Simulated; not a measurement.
## YZn (Pm-3m): vibrational entropy S against temperature, fitted and tested on a withheld row

System: YZn (Pm-3m), 1 Y and 1 Zn in the cell. Cell as run: a = 3.521, b = 3.521, c = 3.521 Å, angles 90.0, 90.0, 90.0°, 2 atoms. From the study “Lattice dynamics of YZn (Pm-3m)”.

Method: DFT PBEsol, scalar-relativistic, plane waves, PAW; PAW set soft_1. Settings shared by all rows: cutoff 420 eV, 12×12×12 k-mesh, 4×4×4 q-mesh, Methfessel-Paxton occupations, smearing width 0.2 eV, PAW set soft 1. The phonon runs are without spin polarisation, although the cell has an odd electron count. These are harmonic frequencies at zero temperature: anharmonic shifts, linewidths and thermal expansion are left out.

Harmonic thermodynamic functions per atom, from the density of states. Interpolated from a 4×4×4 q mesh.

Computed values, one withheld:

```
temperature (K)  vibrational entropy S (J/mol-atom/K)
              0                                  0.00
             50                                  6.09
            100                                 17.30
            200                                 32.58
            300                                     ?
            400                                 49.33
            500                                 54.83
            600                                 59.34
            700                                 63.16
            800                                 66.48
            900                                 69.41
           1000                                 72.03
```

What vibrational entropy S should the row at temperature = 300 K hold? Fit a suitable law to the other rows.

**Law.** At high temperature the harmonic entropy is S = 3R [ln(T/θ₀) + 1] + b/T², with kθ₀ the geometric mean of ħω, so S − 3R ln T is a straight line in 1/T² (3R = 24.943 J/(mol K), T in K). Only rows from 300 K up are used. In symbols, S − 3R ln T = c0 + c1 (10⁴/T²), with vibrational entropy S in J/mol-atom/K.

**Fit.** Least squares on 7 rows: the means are 0.026951 for 10⁴/T² and -100.223 for S − 3R ln T; the sums about the means are Sxx = 0.00210642 and Sxy = 0.0062609. So c1 = Sxy/Sxx = 2.9723 and c0 = -100.223 − c1 × 0.026951 = -100.303.

```
temperature (K)    10⁴/T²  S − 3R ln T  computed     fit  computed − fit
            400    0.0625    -100.1175     49.33  49.330           0.000
            500      0.04    -100.1835     54.83  54.829           0.001
            600  0.027778    -100.2212     59.34  59.341          -0.001
            700  0.020408    -100.2462     63.16  63.164          -0.004
            800  0.015625    -100.2569     66.48  66.480           0.000
            900  0.012346    -100.2649     69.41  69.409           0.001
           1000      0.01    -100.2729     72.03  72.030           0.000
```

The intercept is 3R (1 − ln θ₀), so θ₀ = exp(1 − c0/3R) = 152 K, or 105 cm⁻¹.

**Prediction.** At temperature = 300 K, 10⁴/T² = 0.11111, the fit gives S − 3R ln T = -99.9727, so the law predicts 42.299 J/mol-atom/K. The computed value is 42.30 J/mol-atom/K, within one unit of its last digit of the prediction. The row lies beyond the fitted rows, so this is an extrapolation.

Run time: 3.7 min on 4 threads of Arm Neoverse V2, shared host (DFPT phonons, PBEsol, YZn, 2 atoms, k-mesh 12×12×12, cutoff 420 eV, q-mesh 4×4×4).

[Logs are printed without paths, hosts, clocks, repeated set-up lines and the standing remarks that a program may print on its own settings, such as how far it seeks lower states.]

[Hosts, paths, dates, database ids (printed as entryN), source tags and the programs' standing remarks are cut or masked in the printed files.]
